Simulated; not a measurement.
# BP (F-43m): optical mode 2 T2, singlet against strain, fitted and tested on a withheld row

System: BP (F-43m), 1 B and 1 P in the cell. From the study “BP (F-43m) under biaxial strain in the (001) plane”.

Method: DFT LDA, scalar-relativistic, plane waves, PAW; PAW set soft_1. Settings shared by all rows: cutoff 420 eV. These are harmonic frequencies at zero temperature: anharmonic shifts, linewidths and thermal expansion are left out. The PAW files were made for PBE; the program adapts parts of them to the functional of the run, but their partial waves stay those of PBE, an approximation that was not tested in this session. Only the zone centre was solved, so an instability at another wavevector cannot show here.

Without the LO-TO term; optical modes are counted from below at rest and tracked from member to member by their patterns, and modes that stay within 0.3 cm⁻¹ of each other stand once; labels, where given, are those at rest; the edges not held and the atoms are relaxed in each cell.

Computed values, one withheld:

```tsv
strain (%)	optical mode 2 T2, singlet (cm⁻¹)
-4	872.88
-3	859.32
-2	846.12
-1	833.32
0	820.90
1	?
2	797.25
3	786.02
4	775.19
```

Q: What optical mode 2 T2, singlet should the row at strain = 1 % hold? Fit a suitable law to the other rows.

**Law.** A mode that keeps its pattern shifts smoothly with strain, linearly at first; a cubic holds the slope and its change. In symbols, ω = c0 + c1 x + c2 x² + c3 x³, x in %, with optical mode 2 T2, singlet in cm⁻¹.

**Fit.** Least squares on 8 rows gives c0 = 820.903, c1 = -12.2213, c2 = 0.19591 and c3 = 6.1389e-4.

```tsv
strain (%)	computed	fit	computed − fit
-4	872.88	872.883	-0.003
-3	859.32	859.314	0.006
-2	846.12	846.124	-0.004
-1	833.32	833.320	0.000
0	820.90	820.903	-0.003
2	797.25	797.249	0.001
3	786.02	786.019	0.001
4	775.19	775.192	-0.002
```

At zero strain the mode shifts by -12.2 cm⁻¹, or -1.49 %, for each percent of strain.

**Prediction.** At strain = 1 % the law predicts 808.878 cm⁻¹. The computed value is 808.87 cm⁻¹, 0.008 below the prediction (under 0.1 % of it). The row lies between fitted rows, so this is an interpolation. The miss is 2.5 times the rms residual of the fit, 0.003.

Measured cost of this study's runs, whether or not they are used above (LDA, BP, 2 atoms, cutoff 420 eV), all on 4 threads of Arm Neoverse N1, shared host:

| run | k-mesh | runs | wall time |
| --- | --- | --- | --- |
| cell relaxation | 10×10×10 | 1 | 3.3 s |
| cell relaxation | 12×12×12 | 9 | 3.5 to 9.9 s each |
| DFPT phonons | 12×12×12 | 9 | 17 to 56 s each |

[Logs are printed without paths, hosts, clocks, repeated set-up lines and the standing remarks that a program may print on its own settings, such as how far it seeks lower states.]

[Hosts, paths, dates, database ids (printed as entryN), source tags and the programs' standing remarks are cut or masked in the printed files.]
